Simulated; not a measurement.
# ZnO (P6_3mc): Ge_O, q = 0

Aim: the structure, spin and electronic states of Ge_O in ZnO (P6_3mc) with charge 0. The model is a cell of 72 host atoms with 1 O taken out and 1 Ge put in.

Method: plane-wave PAW DFT, r2SCAN; relaxation and single points of a defect supercell.

### 1. Starting point

The cell holds 72 atoms: 36 Zn, 35 O and 1 Ge. Its edges and angles: a = 9.705 Å, b = 9.705 Å, c = 10.424 Å, α = 90.0°, β = 90.0°, γ = 120.0°. It derives from ZnO (space group P6_3mc). Nearest the centre at fractional (0.556, 0.444, 0.440): Ge35 at 0.00 Å, Zn30 at 1.97 Å, Zn62 at 1.97 Å, Zn38 at 1.97 Å, Zn33 at 1.98 Å, O32 at 3.21 Å, O64 at 3.21 Å, O28 at 3.21 Å.

The host's dielectric constants go in as inputs: (5.30, 5.30, 5.34) for the electrons alone, (10.07, 10.07, 10.93) with the ions, from a response run on this crystal (DFPT, PBEsol) at that run's own cell.

The cell's shortest repeat is 9.7 Å.

The run is spin-polarised, with the moment locked to 2 μB.

### 2. Geometry, r2SCAN

Each atom starts 0.05 Å or so off its site in a random direction: a symmetric start keeps its symmetry, and would miss off-centre moves and Jahn–Teller distortions. Forces are taken at one point at (¼, ¼, ¼). The moment is locked at 2 μB to get this spin state; other moments, where tried, are runs of their own.

q0_M2.relax/input.yaml

```yaml
crystal:
  lattice:
    - [9.70468648, 0.0, 0.0]
    - [-4.85234324, 8.40450503, 0.0]
    - [0.0, 0.0, 10.424417]
  atoms:
    - { symbol: Zn, position: [0.22222222, 0.11111111, 0.25020876] }
    - { symbol: Zn, position: [0.11111111, 0.22222222, 0.00020876] }
    - { symbol: O, position: [0.22222222, 0.11111111, 0.43994624] }
    - { symbol: O, position: [0.11111111, 0.22222222, 0.18994624] }
    - { symbol: Zn, position: [0.22222222, 0.11111111, 0.75020876] }
    - { symbol: Zn, position: [0.11111111, 0.22222222, 0.50020876] }
    - { symbol: O, position: [0.22222222, 0.11111111, 0.93994624] }
    - { symbol: O, position: [0.11111111, 0.22222222, 0.68994624] }
    - { symbol: Zn, position: [0.22222222, 0.44444444, 0.25020876] }
    - { symbol: Zn, position: [0.11111111, 0.55555556, 0.00020876] }
    - { symbol: O, position: [0.22222222, 0.44444444, 0.43994624] }
    - { symbol: O, position: [0.11111111, 0.55555556, 0.18994624] }
    - { symbol: Zn, position: [0.22222222, 0.44444444, 0.75020876] }
    - { symbol: Zn, position: [0.11111111, 0.55555556, 0.50020876] }
    - { symbol: O, position: [0.22222222, 0.44444444, 0.93994624] }
    - { symbol: O, position: [0.11111111, 0.55555556, 0.68994624] }
    - { symbol: Zn, position: [0.22222222, 0.77777778, 0.25020876] }
    - { symbol: Zn, position: [0.11111111, 0.88888889, 0.00020876] }
    - { symbol: O, position: [0.22222222, 0.77777778, 0.43994624] }
    - { symbol: O, position: [0.11111111, 0.88888889, 0.18994624] }
    - { symbol: Zn, position: [0.22222222, 0.77777778, 0.75020876] }
    - { symbol: Zn, position: [0.11111111, 0.88888889, 0.50020876] }
    - { symbol: O, position: [0.22222222, 0.77777778, 0.93994624] }
    - { symbol: O, position: [0.11111111, 0.88888889, 0.68994624] }
    - { symbol: Zn, position: [0.55555556, 0.11111111, 0.25020876] }
    - { symbol: Zn, position: [0.44444444, 0.22222222, 0.00020876] }
    - { symbol: O, position: [0.55555556, 0.11111111, 0.43994624] }
    - { symbol: O, position: [0.44444444, 0.22222222, 0.18994624] }
    - { symbol: Zn, position: [0.55555556, 0.11111111, 0.75020876] }
    - { symbol: Zn, position: [0.44444444, 0.22222222, 0.50020876] }
    - { symbol: O, position: [0.55555556, 0.11111111, 0.93994624] }
    - { symbol: O, position: [0.44444444, 0.22222222, 0.68994624] }
    - { symbol: Zn, position: [0.55555556, 0.44444444, 0.25020876] }
    - { symbol: Zn, position: [0.44444444, 0.55555556, 0.00020876] }
    - { symbol: Ge, position: [0.55555556, 0.44444444, 0.43994624] }
    - { symbol: O, position: [0.44444444, 0.55555556, 0.18994624] }
    - { symbol: Zn, position: [0.55555556, 0.44444444, 0.75020876] }
    - { symbol: Zn, position: [0.44444444, 0.55555556, 0.50020876] }
    - { symbol: O, position: [0.55555556, 0.44444444, 0.93994624] }
    - { symbol: O, position: [0.44444444, 0.55555556, 0.68994624] }
    - { symbol: Zn, position: [0.55555556, 0.77777778, 0.25020876] }
    - { symbol: Zn, position: [0.44444444, 0.88888889, 0.00020876] }
    - { symbol: O, position: [0.55555556, 0.77777778, 0.43994624] }
    - { symbol: O, position: [0.44444444, 0.88888889, 0.18994624] }
    - { symbol: Zn, position: [0.55555556, 0.77777778, 0.75020876] }
    - { symbol: Zn, position: [0.44444444, 0.88888889, 0.50020876] }
    - { symbol: O, position: [0.55555556, 0.77777778, 0.93994624] }
    - { symbol: O, position: [0.44444444, 0.88888889, 0.68994624] }
    - { symbol: Zn, position: [0.88888889, 0.11111111, 0.25020876] }
    - { symbol: Zn, position: [0.77777778, 0.22222222, 0.00020876] }
    - { symbol: O, position: [0.88888889, 0.11111111, 0.43994624] }
    - { symbol: O, position: [0.77777778, 0.22222222, 0.18994624] }
    - { symbol: Zn, position: [0.88888889, 0.11111111, 0.75020876] }
    - { symbol: Zn, position: [0.77777778, 0.22222222, 0.50020876] }
    - { symbol: O, position: [0.88888889, 0.11111111, 0.93994624] }
    - { symbol: O, position: [0.77777778, 0.22222222, 0.68994624] }
    - { symbol: Zn, position: [0.88888889, 0.44444444, 0.25020876] }
    - { symbol: Zn, position: [0.77777778, 0.55555556, 0.00020876] }
    - { symbol: O, position: [0.88888889, 0.44444444, 0.43994624] }
    - { symbol: O, position: [0.77777778, 0.55555556, 0.18994624] }
    - { symbol: Zn, position: [0.88888889, 0.44444444, 0.75020876] }
    - { symbol: Zn, position: [0.77777778, 0.55555556, 0.50020876] }
    - { symbol: O, position: [0.88888889, 0.44444444, 0.93994624] }
    - { symbol: O, position: [0.77777778, 0.55555556, 0.68994624] }
    - { symbol: Zn, position: [0.88888889, 0.77777778, 0.25020876] }
    - { symbol: Zn, position: [0.77777778, 0.88888889, 0.00020876] }
    - { symbol: O, position: [0.88888889, 0.77777778, 0.43994624] }
    - { symbol: O, position: [0.77777778, 0.88888889, 0.18994624] }
    - { symbol: Zn, position: [0.88888889, 0.77777778, 0.75020876] }
    - { symbol: Zn, position: [0.77777778, 0.88888889, 0.50020876] }
    - { symbol: O, position: [0.88888889, 0.77777778, 0.93994624] }
    - { symbol: O, position: [0.77777778, 0.88888889, 0.68994624] }
  host:
    repeats: [3, 3, 2]
    atoms:
      - { symbol: Zn, position: [0.66666667, 0.33333333, 0.50041752] }
      - { symbol: Zn, position: [0.33333333, 0.66666667, 0.00041752] }
      - { symbol: O, position: [0.66666667, 0.33333333, 0.87989248] }
      - { symbol: O, position: [0.33333333, 0.66666667, 0.37989248] }
basis:
  ecutwfc: 500
  xc_grid: 2
hamiltonian:
  xc: r2scan
  pseudopotentials: { kind: paw, paw: { folder: soft_1 } }
kpoints:
  mp_grid: { grid: [1, 1, 1], shift: [0.25, 0.25, 0.25] }
magnetization:
  spin_polarized: true
  initial_magnetization: 2
  spin_locking: { lock_magnetization: hard }
scf:
  occupations: { method: fixed }
  max_iter: 100
output:
  forces: true
  charged_corrections:
    epsilon: [5.3, 5.3, 5.34]
    static_epsilon: [10.07, 10.07, 10.93]
    defect_position: [0.555556, 0.444444, 0.439946]
relax:
  f_tol: 0.02
  max_steps: 80
  random_displacement: { amplitude: 0.05, seed: 5747 }
checkpoint:
  write: "../q0_M2.relax.run"
  compress: false
  write_wavefunctions: true
  write_every: 100000
```

The run is started by

```bash
$ dft run input.yaml --threads 4 --pin off --max-ram 15073MiB --backend cpu --events-out ev --progress --plain --runs-dir out
```

Numbers of over 12 decimals in the logs are rounded to 6 here.

Output:

```text
[... repeated set-up lines and file paths are left out, and long positions are rounded to six places ...]
Warning: This run holds its total moment fixed (magnetization.spin_locking.lock_magnetization: hard) and mixes its density by anderson or broyden (scf.mixing.algorithm, typed or taken by auto). [...]
Engine: dft, aarch64-unknown-linux-gnu
Pseudopotentials: kind: paw
Pseudopotential: Zn, paw, valence charge 12, recommended cutoff 500 eV (meta_gga), soft_1/Zn.paw
Pseudopotential: O, paw, valence charge 6, recommended cutoff 500 eV (meta_gga), soft_1/O.paw
Pseudopotential: Ge, paw, valence charge 14, recommended cutoff 500 eV (meta_gga), soft_1/Ge.paw
Functional definition: r2SCAN
  parameter k0 = 0.174
  parameter k1 = 0.065
  parameter a1 = 4.9479
  exchange = r2scan_x(k0 = k0, k1 = k1, a1 = a1)
  correlation = r2scan_c
Crystal: 72 atoms, lattice volume = 850.248 Å³
Basis set: ecut = 500 eV, 21561 PW (Γ), exchange–correlation on 144×144×160 points (8 copies of the dense FFT grid, shifted against one another)
Bands: 401, of which v1, the nominal top of the filled ones, is band 328 counted from 1 (327 counted from 0)
Symmetry: 1 space group operations
k-points: 1
Non-local potential: Zn, projectors of the file, l = 0: 2, l = 1: 2, l = 2: 3, l = 3: 1
Non-local potential: O, projectors of the file, l = 0: 2, l = 1: 2, l = 2: 1
Non-local potential: Ge, projectors of the file, l = 0: 2, l = 1: 2, l = 2: 3, l = 3: 1
PAW form: soft (Blöchl's): semilocal exchange-correlation on the pseudo side does not see the compensation charge
PAW frozen core: Zn, regenerated for the run's functional (the file was generated under x = pbe(κ = 0.804, μ = 0.219515), c = pbe(β = 0.066725))
PAW frozen core: O, regenerated for the run's functional (the file was generated under x = pbe(κ = 0.804, μ = 0.219515), c = pbe(β = 0.066725))
PAW frozen core: Ge, regenerated for the run's functional (the file was generated under x = pbe(κ = 0.804, μ = 0.219515), c = pbe(β = 0.066725))
PAW one-centre angular grid: Zn, 590 points (default); XC on 160 Gauss nodes
PAW one-centre angular grid: O, 302 points (default); XC on 160 Gauss nodes
PAW one-centre angular grid: Ge, 590 points (default); XC on 160 Gauss nodes
Initial density: superposition of atomic densities (chi_scale 0.1, normalization cell, long waves kept (reshape's long-wave potential 0.68 eV rms))
Starting moments: Σ|m| = 2 μB on 72 of 72 sites
Initial wavefunctions: pseudopotential atomic-orbital guess
Functional: x = r2scan, c = r2scan; τ floored in thin density (d = 2e-4 eV/Å³)
SCF iter   1: F=—  HF=-143967.032390 eV  |F-HF|=—  |Δ(HF+E_count)|=         —  Δρ=6.33e-2 (↑5.97e-2 ↓6.33e-2)  dr2=1.09e2  dr2_τ=3.51e-1  dr2_m=1.40e-1  M=2.000 μB ∫|m|=2.098 μB  β_m=1.20  ethr=3.10e-3  ⟨swp⟩=6.0  Hψ=3352  notcnv=0  defer=140
preconditioner: auto → Resta (q_TF=auto, 2.613 Å⁻¹)  ε∞=5.7  [insulator: Δε(μ)=0.031 eV  Ē_g=15.023 eV  n_scr=242 (ndim 8)  ℏωp=32.6 eV  f_vac=0.000  ε∞_Penn≈5.7]
spin=Collinear: Resta preconditioning applied to the charge; magnetization (m = ρ↑ − ρ↓) channel mixes plain (no charge-response kernel on spin).
SCF iter   2: F=—  HF=-143947.052560 eV  |F-HF|=—  |Δ(HF+E_count)|=    2.00e1  Δρ=3.32e-2 (↑3.32e-2 ↓3.19e-2)  dr2=3.98e1  dr2_τ=9.90e-2  dr2_m=8.70e-2  M=2.000 μB ∫|m|=2.328 μB  β_m=1.20  ethr=3.10e-3  ⟨swp⟩=2.5  Hψ=1554  notcnv=0  defer=140  κ⁻¹=1.0e0(r=1)
SCF iter   3: F=—  HF=-143942.315942 eV  |F-HF|=—  |Δ(HF+E_count)|=    4.74e0  Δρ=1.15e-2 (↑9.98e-3 ↓1.15e-2)  dr2=3.97e0  dr2_τ=2.40e-2  dr2_m=1.44e-1  M=2.000 μB ∫|m|=2.516 μB  β_m=1.20  ethr=3.10e-3  ⟨swp⟩=2.5  Hψ=1463  notcnv=0  defer=142  κ⁻¹=6.1e-2(r=2)
SCF iter   4: F=—  HF=-143941.925863 eV  |F-HF|=—  |Δ(HF+E_count)|=   3.90e-1  Δρ=6.57e-3 (↑6.57e-3 ↓6.16e-3)  dr2=1.46e0  dr2_τ=9.96e-3  dr2_m=1.65e-2  M=2.000 μB ∫|m|=2.320 μB  β_m=1.20  ethr=6.06e-4  ⟨swp⟩=2.5  Hψ=1539  notcnv=0  defer=142  κ⁻¹=2.0e-2(r=3)
SCF iter   5: F=—  HF=-143942.061715 eV  |F-HF|=—  |Δ(HF+E_count)|=   1.36e-1  Δρ=3.82e-3 (↑3.82e-3 ↓3.80e-3)  dr2=3.43e-1  dr2_τ=3.55e-3  dr2_m=7.69e-3  M=2.000 μB ∫|m|=2.221 μB  β_m=1.20  ethr=2.23e-4  ⟨swp⟩=2.5  Hψ=1332  notcnv=0  defer=142  κ⁻¹=4.8e-3(r=4)
SCF iter   6: F=—  HF=-143942.232645 eV  |F-HF|=—  |Δ(HF+E_count)|=   1.71e-1  Δρ=2.74e-3 (↑2.68e-3 ↓2.74e-3)  dr2=1.37e-1  dr2_τ=1.29e-3  dr2_m=6.30e-4  M=2.000 μB ∫|m|=2.186 μB  β_m=1.20  ethr=5.23e-5  ⟨swp⟩=2.5  Hψ=1360  notcnv=0  defer=142  κ⁻¹=9.2e-4(r=5)
SCF iter   7: F=—  HF=-143942.300232 eV  |F-HF|=—  |Δ(HF+E_count)|=   6.76e-2  Δρ=1.24e-3 (↑1.22e-3 ↓1.24e-3)  dr2=2.91e-2  dr2_τ=2.52e-4  dr2_m=3.24e-4  M=2.000 μB ∫|m|=2.163 μB  β_m=1.20  ethr=2.10e-5  ⟨swp⟩=3.0  Hψ=1294  notcnv=0  defer=142  κ⁻¹=2.4e-4(r=6)
SCF iter   8: F=—  HF=-143942.292718 eV  |F-HF|=—  |Δ(HF+E_count)|=   7.51e-3  Δρ=5.43e-4 (↑4.51e-4 ↓5.43e-4)  dr2=6.97e-3  dr2_τ=4.52e-5  dr2_m=9.78e-5  M=2.000 μB ∫|m|=2.157 μB  β_m=1.20  ethr=4.44e-6  ⟨swp⟩=2.5  Hψ=1395  notcnv=0  defer=142  κ⁻¹=3.2e-5(r=7)
SCF iter   9: F=—  HF=-143942.293691 eV  |F-HF|=—  |Δ(HF+E_count)|=   9.72e-4  Δρ=3.10e-4 (↑2.66e-4 ↓3.10e-4)  dr2=2.25e-3  dr2_τ=1.69e-5  dr2_m=4.93e-5  M=2.000 μB ∫|m|=2.160 μB  β_m=1.20  ethr=1.06e-6  ⟨swp⟩=2.0  Hψ=1250  notcnv=0  defer=142  κ⁻¹=1.2e-5(r=8)
SCF iter  10: F=—  HF=-143942.296309 eV  |F-HF|=—  |Δ(HF+E_count)|=   2.62e-3  Δρ=1.74e-4 (↑1.54e-4 ↓1.74e-4)  dr2=4.27e-4  dr2_τ=2.78e-6  dr2_m=5.06e-6  M=2.000 μB ∫|m|=2.163 μB  β_m=1.20  ethr=3.44e-7  ⟨swp⟩=2.0  Hψ=1327  notcnv=0  defer=142  κ⁻¹=3.7e-6(r=8)
SCF iter  11: F=—  HF=-143942.296564 eV  |F-HF|=—  |Δ(HF+E_count)|=   2.55e-4  Δρ=1.10e-4 (↑1.08e-4 ↓1.10e-4)  dr2=2.14e-4  dr2_τ=1.32e-6  dr2_m=7.67e-7  M=2.000 μB ∫|m|=2.163 μB  β_m=1.20  ethr=6.50e-8  ⟨swp⟩=2.0  Hψ=1286  notcnv=0  defer=142  κ⁻¹=1.2e-5(r=8)
SCF iter  12: F=—  HF=-143942.296764 eV  |F-HF|=—  |Δ(HF+E_count)|=   2.00e-4  Δρ=4.45e-5 (↑4.25e-5 ↓4.45e-5)  dr2=4.80e-5  dr2_τ=3.83e-7  dr2_m=5.19e-7  M=2.000 μB ∫|m|=2.163 μB  β_m=1.20  ethr=3.26e-8  ⟨swp⟩=2.0  Hψ=1321  notcnv=0  defer=142  κ⁻¹=1.3e-5(r=8)
SCF iter  13: F=—  HF=-143942.296777 eV  |F-HF|=—  |Δ(HF+E_count)|=   1.31e-5  Δρ=1.82e-5 (↑1.82e-5 ↓1.75e-5)  dr2=7.75e-6  dr2_τ=8.32e-8  dr2_m=1.14e-7  M=2.000 μB ∫|m|=2.163 μB  β_m=1.20  ethr=1.52e-9  ⟨swp⟩=3.0  Hψ=3138  notcnv=0  κ⁻¹=2.4e-5(r=8)
SCF iter  14: F=—  HF=-143942.296776 eV  |F-HF|=—  |Δ(HF+E_count)|=   5.89e-7  Δρ=1.18e-5 (↑1.12e-5 ↓1.18e-5)  dr2=2.50e-6  dr2_τ=1.93e-8  dr2_m=8.52e-8  M=2.000 μB ∫|m|=2.163 μB  β_m=1.20  ethr=1.18e-9  ⟨swp⟩=4.0  Hψ=2698  notcnv=0  κ⁻¹=1.4e-5(r=8)
[...]
relax step   3: F+E_penalty+E_count = -143947.26447421 eV  Δ(F+E_penalty+E_count) = -1.169e0 eV  max|allowed force component| = 8.791e-1 eV/Å  Δτ_max = 0.2000 Å  (10 SCF iters, dr2 threshold 1.00e-4 eV, accepted)
relax step   4: F+E_penalty+E_count = -143947.54097622 eV  Δ(F+E_penalty+E_count) = -2.765e-1 eV  max|allowed force component| = 2.631e-1 eV/Å  Δτ_max = 0.1025 Å  (8 SCF iters, dr2 threshold 9.09e-5 eV, accepted)
relax step   5: F+E_penalty+E_count = -143947.50922787 eV  Δ(F+E_penalty+E_count) = +3.175e-2 eV  max|allowed force component| = 4.318e-1 eV/Å  Δτ_max = 0.1463 Å  (12 SCF iters, dr2 threshold 6.20e-6 eV, rejected (line search))
relax step   6: F+E_penalty+E_count = -143947.56864667 eV  Δ(F+E_penalty+E_count) = -2.767e-2 eV  max|allowed force component| = 5.656e-2 eV/Å  Δτ_max = 0.0619 Å  (14 SCF iters, accepted)
relax step   7: F+E_penalty+E_count = -143947.56991551 eV  Δ(F+E_penalty+E_count) = -1.269e-3 eV  max|allowed force component| = 2.672e-2 eV/Å  Δτ_max = 0.0116 Å  (10 SCF iters, accepted)
relax step   8: F+E_penalty+E_count = -143947.57005657 eV  Δ(F+E_penalty+E_count) = -1.411e-4 eV  max|allowed force component| = 4.594e-2 eV/Å  Δτ_max = 0.0309 Å  (11 SCF iters, accepted)
relax step   9: F+E_penalty+E_count = -143947.57084101 eV  Δ(F+E_penalty+E_count) = -7.844e-4 eV  max|allowed force component| = 1.361e-2 eV/Å  Δτ_max = 0.0127 Å  (8 SCF iters, dr2 threshold 4.71e-7 eV, accepted)
iter 1 solved again at ethr=2.08e-11 eV; its pass at ethr=3.10e-3 eV (dr2=1.37e-7 eV) is discarded
SCF iter   1: F=—  HF=-143947.570841 eV  |F-HF|=—  |Δ(HF+E_count)|=         —  Δρ=2.05e-6 (↑2.05e-6 ↓1.56e-6)  dr2=1.37e-7  dr2_τ=5.67e-10  dr2_m=2.51e-9  M=2.000 μB ∫|m|=2.151 μB  β_m=1.20  ethr=2.08e-11  ⟨swp⟩=1.0  Hψ=2040  notcnv=0  defer=132
SCF iter   2: F=—  HF=-143947.570841 eV  |F-HF|=—  |Δ(HF+E_count)|=   2.39e-8  Δρ=1.37e-6 (↑1.37e-6 ↓1.30e-6)  dr2=7.70e-8  dr2_τ=2.59e-10  dr2_m=8.40e-10  M=2.000 μB ∫|m|=2.151 μB  β_m=1.20  ethr=1.52e-11  ⟨swp⟩=1.5  Hψ=2135  notcnv=0  κ⁻¹=1.0e0(r=1)
SCF iter   3: F=-143947.570841 eV  HF=-143947.570841 eV  |F-HF|=1.43e-9  |Δ(HF+E_count)|=   2.81e-8  Δρ=8.16e-7 (↑8.13e-7 ↓8.16e-7)  dr2=3.17e-8  dr2_τ=1.08e-10  dr2_m=1.31e-10  M=2.000 μB ∫|m|=2.151 μB  ethr=1.17e-11  ⟨swp⟩=4.0  Hψ=2658  notcnv=0
SCF 10 converged in 3 iterations: F = -143947.570841 eV  dr2 = 3.17e-8
relax step  10: F+E_penalty+E_count = -143947.57084106 eV  Δ(F+E_penalty+E_count) = -4.997e-8 eV  max|allowed force component| = 1.370e-2 eV/Å  Δτ_max = 0.0000 Å  (3 SCF iters, accepted)
NSCF: frozen V_eff on 1 k-points
the band table was solved once a step of the walk had ended and its energy, with any forces and stress, was formed, with the checks that follow a solve (3097 applications of the Hamiltonian). They found nothing against the state; [...]
iter 1 solved again at ethr=4.84e-12 eV; its pass at ethr=3.10e-3 eV (dr2=3.17e-8 eV) is discarded
SCF iter   1: F=—  HF=-143947.570841 eV  |F-HF|=—  |Δ(HF+E_count)|=         —  Δρ=8.16e-7 (↑8.13e-7 ↓8.16e-7)  dr2=3.17e-8  dr2_τ=1.08e-10  dr2_m=1.31e-10  M=2.000 μB ∫|m|=2.151 μB  β_m=1.20  ethr=4.84e-12  ⟨swp⟩=2.5  Hψ=2879  notcnv=0
SCF iter   2: F=-143947.570841 eV  HF=-143947.570841 eV  |F-HF|=1.48e-9  |Δ(HF+E_count)|=   3.06e-9  Δρ=6.76e-7 (↑6.33e-7 ↓6.76e-7)  dr2=2.16e-8  dr2_τ=5.10e-11  dr2_m=1.86e-11  M=2.000 μB ∫|m|=2.151 μB  ethr=4.84e-12  ⟨swp⟩=3.0  Hψ=1754  notcnv=0
SCF 11 converged in 2 iterations: F = -143947.570841 eV  dr2 = 2.16e-8
NSCF: frozen V_eff on 1 k-points
the band table was solved once a step of the walk had ended and its energy, with any forces and stress, was formed, with the checks that follow a solve (2260 applications of the Hamiltonian). They found nothing against the state; [...]
SCF converged after 2 iterations
Stability not checked: this state was not tested for a lower state beside it, because the mixer in use, unlike msr1, does not test its closes by its own steps (another_mixer; see scf.mixing.algorithm and scf.lower_state_search)
Magnetization: 2.0000 μB (329.0000 up, 327.0000 down)
Absolute magnetization: 2.1613 μB (∫|ρ↑−ρ↓|, with the PAW one-centre terms)
Spin contamination: 0.0096 ħ² per cell (⟨S²⟩ above its minimum at these occupations)
Per-site moments (μB) at R_I (Å): [(7.397142935792027e-5, 0.810401), (0.000150951, 0.809967), (0.022004, 0.797857), [... 69 left out ...]
Free energy (F): -143947.570841 eV
Harris-Foulkes:  -143947.570841 eV  (|F-HF|=1.48e-9)
Internal energy: -143947.570841 eV  (E = F + TS)
E sigma→0 (E₀):  -143947.570841 eV
Fermi energy:    8.406216 (↑ 8.195667, ↓ 8.406216) eV
--- Per-component energies (eV) ---
  E_band       = 832.683181
  E_kinetic    = 11282.264263
  E_local      = -81369.620675  (includes V_loc(G=0)·N_el)
  E_nonlocal   = 31967.157736
  E_hartree    = 30901.166630
  E_xc         = -5048.062585
  E_vxc        = -5463.507678  (∫ρ·V_xc dr)
  E_paw        = -76857.435363  (= ΣΔE_a)
  E_vpaw       = -17706.577965  (= ΣTr[D̂ρ^β])
  E_aug_tail   = 0.011284  (compensation charges beyond the density's cutoff)
  E_vtau       = 320.623938  (kinetic-family band-sum trace: ∫τ·v_τ [+ j·A + Jᵃ·Aᵃ] dr)
  E_ewald      = -54814.274223
  E_core_change = -8.777907  (= ΣΔE_core)
  E_smearing   = -0.000000  (= −TS)
  E_closure    = -0.000000  (closes the sum)
  Σ components = -143947.570841   (vs F -143947.570841, Δ=0.00e0)
--- Forces (eV/Å), atoms counted from 1 ---
  atom   1  Zn     0.00265761    -0.00044725     0.00009261
  atom   2  Zn     0.00114746     0.00097860     0.00137484
  [... 25 atoms left out ...]
  atom  28  O     -0.00260463    -0.00469326    -0.00400573
  [... 1 atom left out ...]
  atom  30  Zn    -0.00562602    -0.00146502     0.01309807
  [... 1 atom left out ...]
  atom  32  O      0.00016337     0.00335043    -0.00772650
  atom  33  Zn    -0.00423655     0.00043228     0.00099863
  [... 1 atom left out ...]
  atom  35  Ge    -0.01372867    -0.00645510     0.00048492
  [... 2 atoms left out ...]
  atom  38  Zn     0.00316995    -0.00823046    -0.00009368
  [... 1 atom left out ...]
  atom  40  O      0.00116476     0.00139782    -0.00174350
  [... 19 atoms left out ...]
  atom  60  O      0.00506578     0.00190027    -0.00680498
  [... 1 atom left out ...]
  atom  62  Zn     0.01213108     0.00112535     0.01255744
  [... 1 atom left out ...]
  atom  64  O     -0.00311012     0.00042398    -0.00391254
  [... 8 atoms left out ...]
  max |Σ_I F_I| component: 1.03e-2 eV/Å
--- Band table (eV) ---
  k-point 0 ↑: bands = ["-15.7693", "-15.7441", "-15.6171", "-15.6094", [... 393 left out ...] "17.8331", "17.8720", "17.9753", "18.0083"]
  k-point 0 ↓: bands = ["-15.6081", "-15.5874", "-15.5289", "-15.5219", [... 393 left out ...] "17.8849", "17.9506", "17.9914", "18.0566"]
--- Relaxed structure (10 steps of the walk, 9 accepted, 0 SCFs on fresh bases) ---
  F+E_penalty+E_count = -143947.57084106 eV   max|allowed force component| = 1.370e-2 eV/Å
  atoms:
    - { symbol: Zn, position: [0.224380, 0.110280, 0.249948] }
    - { symbol: Zn, position: [0.110386, 0.221848, 0.004235] }
    [... 25 atoms left out ...]
    - { symbol: O, position: [0.435908, 0.204283, 0.170488] }
    [... 1 atom left out ...]
    - { symbol: Zn, position: [0.422913, 0.182908, 0.509286] }
    [... 1 atom left out ...]
    - { symbol: O, position: [0.442859, 0.216533, 0.695827] }
    - { symbol: Zn, position: [0.546625, 0.432656, 0.204882] }
    [... 1 atom left out ...]
    - { symbol: Ge, position: [0.552902, 0.442986, 0.428742] }
    [... 2 atoms left out ...]
    - { symbol: Zn, position: [0.431535, 0.578863, 0.518547] }
    [... 1 atom left out ...]
    - { symbol: O, position: [0.442396, 0.560661, 0.703544] }
    [... 19 atoms left out ...]
    - { symbol: O, position: [0.779208, 0.555776, 0.178132] }
    [... 1 atom left out ...]
    - { symbol: Zn, position: [0.802517, 0.575764, 0.519606] }
    [... 1 atom left out ...]
    - { symbol: O, position: [0.790186, 0.562130, 0.707507] }
    [... 8 atoms left out ...]
```

The job ended after 13 min (4 threads of Arm Neoverse V2, shared host; peak memory 5.2 GiB).

(Part 1 of 2 ends here.)

[Logs are printed without paths, hosts, clocks, repeated set-up lines and the standing remarks that a program may print on its own settings, such as how far it seeks lower states.]

[Hosts, paths, dates, database ids (printed as entryN), source tags and the programs' standing remarks are cut or masked in the printed files.]

[A defect's name tells the site on which it was built; relaxed atoms can leave that site.]

[For some hosts the program warned that the k-mesh of the response run may be too coarse for force constants and the static dielectric constant; such warnings are not shown here.]
